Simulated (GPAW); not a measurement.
# Local fields in the dielectric function of SnTe (Fm-3m)

What do local fields and a kernel do to the response of SnTe (Fm-3m)?

Main program and level: GPAW 26.7.0; PBE and many-body steps on it, plane waves.

The database entry behind the starting cell differs from later determinations by our own check (about 0.3 % short), so it need not match the best structure at ambient conditions.

## Step 1: Set-up

Symmetry: Fm-3m, No. 225, cubic system. Conventional cell: a = 6.302 Å, b = 6.302 Å, c = 6.302 Å, α = 90.00°, β = 90.00°, γ = 90.00°. Sn has 6 Te at 3.15 Å nearest. Te has 6 Sn at 3.15 Å nearest. Farther neighbours and most contacts between anions are not listed.

Structure file:

```
Sn Te
1.0
     0.00000    3.15085    3.15085
     3.15085    0.00000    3.15085
     3.15085    3.15085    0.00000
Sn Te
1 1
Direct
  0.00000 0.00000 0.00000
  0.50000 0.50000 0.50000
```

The cell and positions come from the Crystallography Open Database and are kept as given unless a step says otherwise. Spin-orbit coupling is left out unless a step names it.

## Step 2: Empty states on the mesh, 8×8×8 mesh, 83 bands

This step: GPAW 26.7.0; DFT, PBE, plane waves, PAW.

The sums over transitions need many empty states on a uniform mesh; this step solves for them.

File run.py:

```python
import json
import numpy as np
from gpaw.mpi import world
from gpaw import GPAW

calc = GPAW('gs.gpw').fixed_density(kpts={'size': (8, 8, 8), 'gamma': True},
    nbands=96,
    convergence={'bands': 83},
    txt='nscf.txt')
calc.write('full.gpw', mode='all')
res = {}
kpts = calc.get_ibz_k_points()
res['kpts'] = kpts
res['eigenvalues'] = [calc.get_eigenvalues(kpt=k) for k in range(len(kpts))]
res['n_electrons'] = calc.get_number_of_electrons()

if world.rank == 0:
    with open('result.json', 'w') as f:
        json.dump(res, f, default=lambda x: x.tolist())
```

Run with:

```
mpirun -n 4 gpaw python run.py
```

Numbers of over 12 decimals in the logs are rounded to 6 here.

The log of the run:

```text
Diagonalizing LCAO Hamiltonian
Converting LCAO to pw mode
convergence criteria:
- Maximum integral of absolute [eigenst]ate change: 4e-08 eV^2 / valence electron
maximum number of iterations: 100

SCF iterations
|iter     |     time |      energy | eigst |  dens |
|iter:   1|  |             | +4.06 |       |
|iter:   2|  |             | +2.87 |       |
|iter:   3|  |             | +1.76 |       |
[...]
|iter:  12|  |             | -6.49 |       |
|iter:  13|  |             | -7.11 |       |
|iter:  14|  |             | -7.53c|       |
SCF steps: 14
  __  _  _
 | _ |_)|_||  |
 |__||  | ||/\| - 26.7.0

Input parameters:
  mode=PW(ecut=450.000000),
  convergence={'bands': 83},
  gpts=array([24, 24, 24]),
  kpts=MonkhorstPack(size=(8, 8, 8), gamma=True),
  maxiter=100,
  nbands=96,
  occupations=Occupations(name='fermi-dirac', width=0.001, fixmagmom=False),
  parallel={},
  xc=XC(name='PBE')
# Writing to full.gpw (mode='all')
  [... matrices ...]

timing:  # [seconds]
  Total: 0.039  # ━━━━━━━━━━━━━━━━━━━━━━━━━━━━━━━━━━━━━━━━━━━━━━━━━━━━━━━━━━━
```

It took 13 s on 4 MPI ranks of AMD EPYC 9R45, shared host; peak memory 0.78 GiB.

Numbers from this step:

```yaml
gap: 0.1055 eV
k_of_the_valence_top: 0.5, 0.5, 0.5
k_of_the_conduction_bottom: 0.5, 0.5, 0.5
least_direct_gap: 0.1055 eV
k_points_computed: 29
lowest_point_of_the_top_converged_band_above_the_valence_top: 54.0267 eV
```

On this mesh the gap is 0.105 eV.

## Step 3: RPA response

The response function is computed on a frequency grid, with local fields up to the given cutoff.

This step: linear response, RPA, on PBE, plane waves, PAW.

File run.py:

```python
import json
import numpy as np
from gpaw.mpi import world
from gpaw.response.df import DielectricFunction

df = DielectricFunction('full.gpw',
    ecut=50,
    nbands=83,
    eta=0.2,
    frequencies={'type': 'nonlinear', 'domega0': 0.05, 'omega2': 10.0},
    intraband=False,
    txt='df.txt')
res = {'optical': {}, 'eels': []}
for d in 'x':
    y0, y = df.get_dielectric_function(direction=d, xc='RPA', filename=None)
    res['optical'][d] = [y0.real, y0.imag, y.real, y.imag]
res['w'] = df.get_frequencies()
for q_c in [[0.125, 0, 0], [0.25, 0, 0], [0.5, 0, 0], [0.75, 0, 0], [1.25, 0, 0]]:
    res['eels'].append(df.get_eels_spectrum(q_c=q_c, xc='RPA', filename=None))

if world.rank == 0:
    with open('result.json', 'w') as f:
        json.dump(res, f, default=lambda x: x.tolist())
```

Run with:

```
mpirun -n 4 gpaw python run.py
```

The log of the run:

```text
Using integrator: PointIntegrator
NonLinearFrequencyDescriptor(from 0.000 to 81.981 eV, 374 points)
Nonperiodic BCs:  [False False False]
Using integrator: PointIntegrator
NonLinearFrequencyDescriptor(from 0.000 to 81.981 eV, 374 points)
Nonperiodic BCs:  [False False False]

Calculating chi0 body with:
    Ground state adapter containing:
    Number of spins: 1
    Number of kpoints: 512
    Number of irreducible kpoints: 29
    Number of completely occupied states: 10
    Number of partially occupied states: 10
    Occupied states memory: 2.109375 M / cpu

    Linear response parametrization:
    q_c: [0.0, 0.0, 0.0]
    Number of frequency points: 374
    Planewave cutoff: 50.0
    Number of bands: 83
    Number of planewaves: 59
    Broadening (eta): 0.2
    comm.size: 4
    kncomm.size: 4
    blockcomm.size: 1

    Memory estimate of potentially large arrays:
        chi0_wGG: 19.865326 M / cpu
Integrating chi0 body.

Symmetries of q_c:
    Direct symmetries (Uq -> q): 48
    Indirect symmetries (TUq -> q): 0
In total 48 allowed symmetries.

  [... matrices ...]
29 groups of equivalent kpoints. 94.3359375% reduction.

Integral kind: spectral function

Calculating chi0 optical extensions with:
    Ground state adapter containing:
    Number of spins: 1
    Number of kpoints: 512
    Number of irreducible kpoints: 29
    Number of completely occupied states: 10
    Number of partially occupied states: 10
    Occupied states memory: 2.109375 M / cpu

    Linear response parametrization:
    Number of frequency points: 374
    Planewave cutoff: 50.0
    Number of bands: 83
    Number of planewaves: 59
    Broadening (eta): 0.2
Integrating chi0 head and wings.

Symmetries of q_c:
    Direct symmetries (Uq -> q): 48
    Indirect symmetries (TUq -> q): 0
In total 48 allowed symmetries.

  [... matrices ...]
29 groups of equivalent kpoints. 94.3359375% reduction.

Integral kind: spectral function wings

Calculating chi0 body with:
    Ground state adapter containing:
    Number of spins: 1
    Number of kpoints: 512
    Number of irreducible kpoints: 29
    Number of completely occupied states: 10
    Number of partially occupied states: 10
    Occupied states memory: 2.109375 M / cpu

    Linear response parametrization:
    q_c: [0.125, 0.0, 0.0]
    Number of frequency points: 374
    Planewave cutoff: 50.0
    Number of bands: 83
    Number of planewaves: 58
    Broadening (eta): 0.2
    comm.size: 4
    kncomm.size: 4
    blockcomm.size: 1

    Memory estimate of potentially large arrays:
        chi0_wGG: 19.197632 M / cpu
Integrating chi0 body.

Symmetries of q_c:
    Direct symmetries (Uq -> q): 6
    Indirect symmetries (TUq -> q): 0
In total 6 allowed symmetries.

  [... matrices ...]
120 groups of equivalent kpoints. 76.5625% reduction.

Integral kind: spectral function

[... 4 further calls ...]
```

It took 14 s on 4 MPI ranks; peak memory 1.2 GiB.

This step gave:

| Quantity | Value |
| --- | --- |
| ε at zero frequency | 94.36 |
| the same without local fields | 97.81 |

The static value is 94.36.

The ε₂ has structure finer than the step of the table below, so its rows give means over 2 eV, whole bins alone (the curve runs from 0 to 39.8 eV). Peaks (eV: height): xx, no local fields 0.2: 28.5, 1.0: 65.4, 1.6: 64.5; xx, local fields 0.2: 28.5, 1.0: 61.3, 1.6: 61.3.

RPA, broadening 0.2 eV. ε₂ against photon energy; means over each step:

| photon energy (eV) | xx, no local fields | xx, local fields |
| --- | --- | --- |
| 2 | 39.0 | 37.3 |
| 4 | 5.44 | 5.28 |
| 6 | 4.71 | 3.64 |
| 8 | 2.55 | 2.26 |
| 10 | 1.12 | 1.11 |
| 12 | 0.618 | 0.617 |
| 14 | 0.379 | 0.357 |
| 16 | 0.301 | 0.304 |
| 18 | 0.168 | 0.258 |
| 20 | 0.132 | 0.188 |
| 22 | 0.179 | 0.220 |
| 24 | 0.229 | 0.250 |
| 26 | 0.182 | 0.221 |
| 28 | 0.0935 | 0.141 |
| 30 | 0.0701 | 0.0888 |
| 32 | 0.0797 | 0.0857 |
| 34 | 0.0685 | 0.0746 |
| 36 | 0.0663 | 0.0748 |
| 38 | 0.0603 | 0.0648 |

Optical limit, local fields. Loss function, xx against energy loss; read off at these points:

energy loss (eV), loss function, xx and a bar:
```
      0.0       0.00 
      1.0       0.01 
      2.0       0.03 
      3.0       0.04 
      4.0       0.06 
      5.0       0.21 ##
      6.0       0.23 ##
      7.0       0.23 ##
      8.0       0.24 ##
      9.0       0.39 ###
     10.0       0.46 ####
     11.0       0.58 #####
     12.0       0.95 ########
     13.0       1.52 ############
     14.0       2.71 ######################
     14.4       3.69 ##############################
     15.0       2.75 ######################
     15.8       2.62 #####################
     16.0       2.24 ##################
     17.0       1.62 #############
     17.2       1.76 ##############
     18.0       1.27 ##########
     19.0       1.00 ########
     20.0       0.51 ####
     21.0       0.55 ####
     22.0       0.37 ###
     23.0       0.59 #####
     24.0       0.49 ####
     25.0       0.56 #####
     26.0       0.50 ####
     27.0       0.51 ####
     28.0       0.37 ###
     29.0       0.22 ##
     30.0       0.18 #
     31.0       0.16 #
     32.0       0.16 #
     33.0       0.12 #
     34.0       0.13 #
     35.0       0.12 #
     36.0       0.12 #
     37.0       0.11 #
     38.0       0.10 #
     39.0       0.08 #
```

RPA, local fields; q along the first reciprocal vector. -Im 1/eps(q) against energy loss; read off at these points:

| energy loss (eV) | q = 0.216 1/A | q = 0.432 1/A | q = 0.863 1/A | q = 1.295 1/A | q = 2.159 1/A |
| --- | --- | --- | --- | --- | --- |
| 0.00 | 0 | 0 | 0 | 0 | 0 |
| 2.50 | 0.0274 | 0.0272 | 0.0189 | 0.0321 | 0.0197 |
| 5.00 | 0.137 | 0.0663 | 0.0913 | 0.109 | 0.0692 |
| 7.50 | 0.289 | 0.368 | 0.229 | 0.147 | 0.0791 |
| 10.00 | 0.506 | 0.441 | 0.565 | 0.315 | 0.111 |
| 12.50 | 1.16 | 0.913 | 0.561 | 0.358 | 0.168 |
| 15.00 | 3.22 | 2.17 | 1.00 | 0.451 | 0.172 |
| 15.40 | 2.53 | 2.45 | 1.08 | 0.440 | 0.161 |
| 17.50 | 1.26 | 1.61 | 1.33 | 0.607 | 0.221 |
| 20.00 | 0.613 | 0.820 | 1.33 | 0.965 | 0.248 |
| 20.80 | 0.466 | 0.686 | 1.69 | 1.10 | 0.270 |
| 22.50 | 0.550 | 0.656 | 0.949 | 1.24 | 0.319 |
| 25.00 | 0.489 | 0.459 | 0.507 | 0.990 | 0.352 |
| 27.50 | 0.303 | 0.285 | 0.310 | 0.599 | 0.445 |
| 30.00 | 0.153 | 0.155 | 0.180 | 0.290 | 0.516 |
| 32.50 | 0.138 | 0.143 | 0.146 | 0.199 | 0.433 |
| 35.00 | 0.0973 | 0.0983 | 0.112 | 0.137 | 0.414 |
| 37.50 | 0.102 | 0.103 | 0.103 | 0.114 | 0.371 |

## Step 4: ALDA response

This step: linear response, ALDA, on PBE, plane waves, PAW.

run.py, as its differences from that of step 3:

```diff
@@ -14,7 +14,7 @@
 for d in 'x':
-    y0, y = df.get_dielectric_function(direction=d, xc='RPA', filename=None)
+    y0, y = df.get_dielectric_function(direction=d, xc='ALDA', filename=None)
     res['optical'][d] = [y0.real, y0.imag, y.real, y.imag]
 res['w'] = df.get_frequencies()
-for q_c in [[0.125, 0, 0], [0.25, 0, 0], [0.5, 0, 0], [0.75, 0, 0], [1.25, 0, 0]]:
-    res['eels'].append(df.get_eels_spectrum(q_c=q_c, xc='RPA', filename=None))
+for q_c in [[0.5, 0, 0]]:
+    res['eels'].append(df.get_eels_spectrum(q_c=q_c, xc='ALDA', filename=None))
```

Run with:

```
mpirun -n 4 gpaw python run.py
```

The log of the run:

```text
Using integrator: PointIntegrator
NonLinearFrequencyDescriptor(from 0.000 to 81.981 eV, 374 points)
Nonperiodic BCs:  [False False False]
Using integrator: PointIntegrator
NonLinearFrequencyDescriptor(from 0.000 to 81.981 eV, 374 points)
Nonperiodic BCs:  [False False False]

Calculating chi0 body with:
    Ground state adapter containing:
    Number of spins: 1
    Number of kpoints: 512
    Number of irreducible kpoints: 29
    Number of completely occupied states: 10
    Number of partially occupied states: 10
    Occupied states memory: 2.109375 M / cpu

    Linear response parametrization:
    q_c: [0.0, 0.0, 0.0]
    Number of frequency points: 374
    Planewave cutoff: 50.0
    Number of bands: 83
    Number of planewaves: 59
    Broadening (eta): 0.2
    comm.size: 4
    kncomm.size: 4
    blockcomm.size: 1

    Memory estimate of potentially large arrays:
        chi0_wGG: 19.865326 M / cpu
Integrating chi0 body.

Symmetries of q_c:
    Direct symmetries (Uq -> q): 48
    Indirect symmetries (TUq -> q): 0
In total 48 allowed symmetries.

  [... matrices ...]
29 groups of equivalent kpoints. 94.3359375% reduction.

Integral kind: spectral function

Calculating chi0 optical extensions with:
    Ground state adapter containing:
    Number of spins: 1
    Number of kpoints: 512
    Number of irreducible kpoints: 29
    Number of completely occupied states: 10
    Number of partially occupied states: 10
    Occupied states memory: 2.109375 M / cpu

    Linear response parametrization:
    Number of frequency points: 374
    Planewave cutoff: 50.0
    Number of bands: 83
    Number of planewaves: 59
    Broadening (eta): 0.2
Integrating chi0 head and wings.

Symmetries of q_c:
    Direct symmetries (Uq -> q): 48
    Indirect symmetries (TUq -> q): 0
[...]
(0,0)   1.00000000  0.99999662  yes
      (1,-1)  0.00000000  0.00000000  yes
      (1,0)   0.00000000  0.00000000  yes
[...]
In total: 1.000000 of the surface norm square is covered on average
      In total: 1.000000 of the surface norm square could be covered on average

    RSHE of atom 1
      (l,m)   max weight  avg weight  included
[...]
In total: 1.000000 of the surface norm square is covered on average
      In total: 1.000000 of the surface norm square could be covered on average

  [... matrices ...]

Calculating chi0 body with:
    Ground state adapter containing:
    Number of spins: 1
    Number of kpoints: 512
    Number of irreducible kpoints: 29
    Number of completely occupied states: 10
    Number of partially occupied states: 10
    Occupied states memory: 2.109375 M / cpu

    Linear response parametrization:
    q_c: [0.5, 0.0, 0.0]
    Number of frequency points: 374
    Planewave cutoff: 50.0
    Number of bands: 83
    Number of planewaves: 52
    Broadening (eta): 0.2
    comm.size: 4
    kncomm.size: 4
    blockcomm.size: 1

    Memory estimate of potentially large arrays:
        chi0_wGG: 15.43115234375 M / cpu
Integrating chi0 body.

Symmetries of q_c:
    Direct symmetries (Uq -> q): 12
    Indirect symmetries (TUq -> q): 0
In total 12 allowed symmetries.

  [... matrices ...]
65 groups of equivalent kpoints. 87.3046875% reduction.

Integral kind: spectral function

Calculating ALDA kernel
Calculating f(G)
    Calculating PAW corrections

    RSHE of atom 0
      (l,m)   max weight  avg weight  included
[...]
[... further lines of this kind ...]
      In total: 1.000000 of the surface norm square is covered on average
      In total: 1.000000 of the surface norm square could be covered on average

    RSHE of atom 1
      (l,m)   max weight  avg weight  included
[...]
(4,-2)  0.00000000  0.00000000  yes
      (4,-1)  0.00000000  0.00000000  yes
      In total: 1.000000 of the surface norm square is covered on average
      In total: 1.000000 of the surface norm square could be covered on average
```

It took 6.7 s on 4 MPI ranks; peak memory 1.2 GiB.

This step gave:

- ε at zero frequency: 95.80
- the same without local fields: 97.81

The static value is 95.80.

The ε₂ has structure finer than the step of the table below, so its rows give means over 2 eV, whole bins alone (the curve runs from 0 to 39.8 eV). Peaks (eV: height): xx, no local fields 0.2: 28.5, 1.0: 65.4, 1.6: 64.5; xx, local fields 0.2: 28.5, 1.0: 63.2, 1.6: 63.1.

ALDA, broadening 0.2 eV. ε₂ against photon energy; means over each step:

| photon energy (eV) | xx, no local fields | xx, local fields |
| --- | --- | --- |
| 2 | 39.0 | 38.1 |
| 4 | 5.44 | 5.27 |
| 6 | 4.71 | 3.95 |
| 8 | 2.55 | 2.31 |
| 10 | 1.12 | 1.11 |
| 12 | 0.618 | 0.605 |
| 14 | 0.379 | 0.348 |
| 16 | 0.301 | 0.310 |
| 18 | 0.168 | 0.245 |
| 20 | 0.132 | 0.178 |
| 22 | 0.179 | 0.209 |
| 24 | 0.229 | 0.244 |
| 26 | 0.182 | 0.210 |
| 28 | 0.0935 | 0.125 |
| 30 | 0.0701 | 0.0815 |
| 32 | 0.0797 | 0.0840 |
| 34 | 0.0685 | 0.0734 |
| 36 | 0.0663 | 0.0713 |
| 38 | 0.0603 | 0.0618 |

## Step 5: RPA response, local-field cutoff (8×8×8 mesh, 83 bands, screening to 15 eV, broadening 0.2 eV)

This step: linear response, RPA, on PBE, plane waves, PAW.

run.py, as its differences from that of step 4:

```diff
@@ -6,3 +6,3 @@
 df = DielectricFunction('full.gpw',
-    ecut=50,
+    ecut=15,
     nbands=83,
@@ -14,3 +14,3 @@
 for d in 'x':
-    y0, y = df.get_dielectric_function(direction=d, xc='ALDA', filename=None)
+    y0, y = df.get_dielectric_function(direction=d, xc='RPA', filename=None)
     res['optical'][d] = [y0.real, y0.imag, y.real, y.imag]
@@ -18,3 +18,3 @@
 for q_c in [[0.5, 0, 0]]:
-    res['eels'].append(df.get_eels_spectrum(q_c=q_c, xc='ALDA', filename=None))
+    res['eels'].append(df.get_eels_spectrum(q_c=q_c, xc='RPA', filename=None))
```

Run with:

```
mpirun -n 4 gpaw python run.py
```

The log of the run:

```text
Using integrator: PointIntegrator
NonLinearFrequencyDescriptor(from 0.000 to 81.981 eV, 374 points)
Nonperiodic BCs:  [False False False]
Using integrator: PointIntegrator
NonLinearFrequencyDescriptor(from 0.000 to 81.981 eV, 374 points)
Nonperiodic BCs:  [False False False]

Calculating chi0 body with:
    Ground state adapter containing:
    Number of spins: 1
    Number of kpoints: 512
    Number of irreducible kpoints: 29
    Number of completely occupied states: 10
    Number of partially occupied states: 10
    Occupied states memory: 2.109375 M / cpu

    Linear response parametrization:
    q_c: [0.0, 0.0, 0.0]
    Number of frequency points: 374
    Planewave cutoff: 15.0
    Number of bands: 83
    Number of planewaves: 9
    Broadening (eta): 0.2
    comm.size: 4
    kncomm.size: 4
    blockcomm.size: 1

    Memory estimate of potentially large arrays:
        chi0_wGG: 0.462250 M / cpu
Integrating chi0 body.

Symmetries of q_c:
    Direct symmetries (Uq -> q): 48
    Indirect symmetries (TUq -> q): 0
In total 48 allowed symmetries.

  [... matrices ...]
29 groups of equivalent kpoints. 94.3359375% reduction.

Integral kind: spectral function

Calculating chi0 optical extensions with:
    Ground state adapter containing:
    Number of spins: 1
    Number of kpoints: 512
    Number of irreducible kpoints: 29
    Number of completely occupied states: 10
    Number of partially occupied states: 10
    Occupied states memory: 2.109375 M / cpu

    Linear response parametrization:
    Number of frequency points: 374
    Planewave cutoff: 15.0
    Number of bands: 83
    Number of planewaves: 9
    Broadening (eta): 0.2
Integrating chi0 head and wings.

Symmetries of q_c:
    Direct symmetries (Uq -> q): 48
    Indirect symmetries (TUq -> q): 0
In total 48 allowed symmetries.

  [... matrices ...]
29 groups of equivalent kpoints. 94.3359375% reduction.

Integral kind: spectral function wings

Calculating chi0 body with:
    Ground state adapter containing:
    Number of spins: 1
    Number of kpoints: 512
    Number of irreducible kpoints: 29
    Number of completely occupied states: 10
    Number of partially occupied states: 10
    Occupied states memory: 2.109375 M / cpu

    Linear response parametrization:
    q_c: [0.5, 0.0, 0.0]
    Number of frequency points: 374
    Planewave cutoff: 15.0
    Number of bands: 83
    Number of planewaves: 8
    Broadening (eta): 0.2
    comm.size: 4
    kncomm.size: 4
    blockcomm.size: 1

    Memory estimate of potentially large arrays:
        chi0_wGG: 0.365234375 M / cpu
Integrating chi0 body.

Symmetries of q_c:
    Direct symmetries (Uq -> q): 12
    Indirect symmetries (TUq -> q): 0
In total 12 allowed symmetries.

  [... matrices ...]
65 groups of equivalent kpoints. 87.3046875% reduction.

Integral kind: spectral function
```

It took 5.3 s on 4 MPI ranks; peak memory 1.1 GiB.

Numbers from this step:

```yaml
eps_at_zero_frequency: 97.27
the_same_without_local_fields: 97.81
```

The static value is 97.27.

(Part 1 of 2 ends here.)

[Paths, hosts, dates, memory and timing lines, banners, echoed tables and standing remarks are left out of the program output.]

[Logs are printed without paths, hosts, clocks, repeated set-up lines and the standing remarks that a program may print on its own settings, such as how far it seeks lower states.]

[Runs of the session that timed out or met a known fault of the program may be left out.]

[Hosts, paths, dates, database ids (printed as entryN), source tags and the programs' standing remarks are cut or masked in the printed files.]
